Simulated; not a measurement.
Records of electronic-structure calculations.

## Lattice dynamics of FeSi2 (Linzhiite, P4/mmm)

The structure is tetragonal, space group P4/mmm (No. 123). The conventional cell has a = 2.676 Å, b = 2.676 Å, c = 5.107 Å, α = 90.00°, β = 90.00°, γ = 90.00°. Fe has 8 Si at 2.35 Å nearest. Nearest to Si lie 1 Si at 2.33 Å and 4 Fe at 2.35 Å. Farther neighbours are not listed.

```xyz
3
Lattice="2.6760 0.0000 0.0000 0.0000 2.6760 0.0000 0.0000 0.0000 5.1067" Properties=species:S:1:pos:R:3 pbc="T T T"
Fe    0.0000    0.0000    0.0000
Si    1.3380    1.3380    1.3886
Si    1.3380    1.3380    3.7181
```

| Property | Result |
| --- | --- |
| method | DFT PBEsol, scalar-relativistic, plane waves, PAW |
| program | unnamed code |
| settings of one run | cutoff 420 eV, 20×20×10 k-mesh, 4×4×2 q-mesh, Methfessel-Paxton occupations, smearing width 0.2 eV |
| cost | 4 runs, 12 min in all on 4 threads of Arm Neoverse V2, shared host (the runs of this entry) |
| notes | This run has no spin polarisation, although Fe can carry a moment. The program’s warnings: eigensolver not converged and phonon interpolation lacks quadrupole term. With no gap, or one that is small against the smearing, the frequencies hang on the k mesh and the smearing, most of all near Kohn anomalies. The phonon runs are without spin polarisation, although Fe often carries a moment. A phonon run warned that its eigensolver left some bands unconverged in a pass. These are harmonic frequencies at zero temperature: anharmonic shifts, linewidths and thermal expansion are left out. |
| space group after relaxation (within 0.01 Å) | P4/mmm |
| volume per atom | 12.2 Å³ |
| electronic character | no gap on this mesh |
| highest optical mode at the zone centre (no LO-TO term) | 560 cm⁻¹ |
| lowest optical zone-centre mode | 228 cm⁻¹ |
| lowest mode on the q mesh (acoustic modes at Γ apart) | 103 cm⁻¹ |
| highest frequency on the path or at a solved wavevector | 560 cm⁻¹ |
| zero-point energy per atom | 56.7 meV |
| heat capacity at 300 K | 20.7 J/(mol atoms K) |
| vibrational entropy at 300 K | 19.3 J/(mol atoms K) |
| Debye temperature (second moment) | 598 K |
| imaginary modes on the 4×4×2 q mesh | none |

The structure is a minimum as far as tested: no mode is imaginary at the 12 irreducible wavevectors of the 4×4×2 mesh, and the softest away from the acoustic zeros lies at 103 cm⁻¹. The optical modes at Γ span 228 to 560 cm⁻¹.

[Logs are printed without paths, hosts, clocks, repeated set-up lines and the standing remarks that a program may print on its own settings, such as how far it seeks lower states.]

[Hosts, paths, dates, database ids (printed as entryN), source tags and the programs' standing remarks are cut or masked in the printed files.]
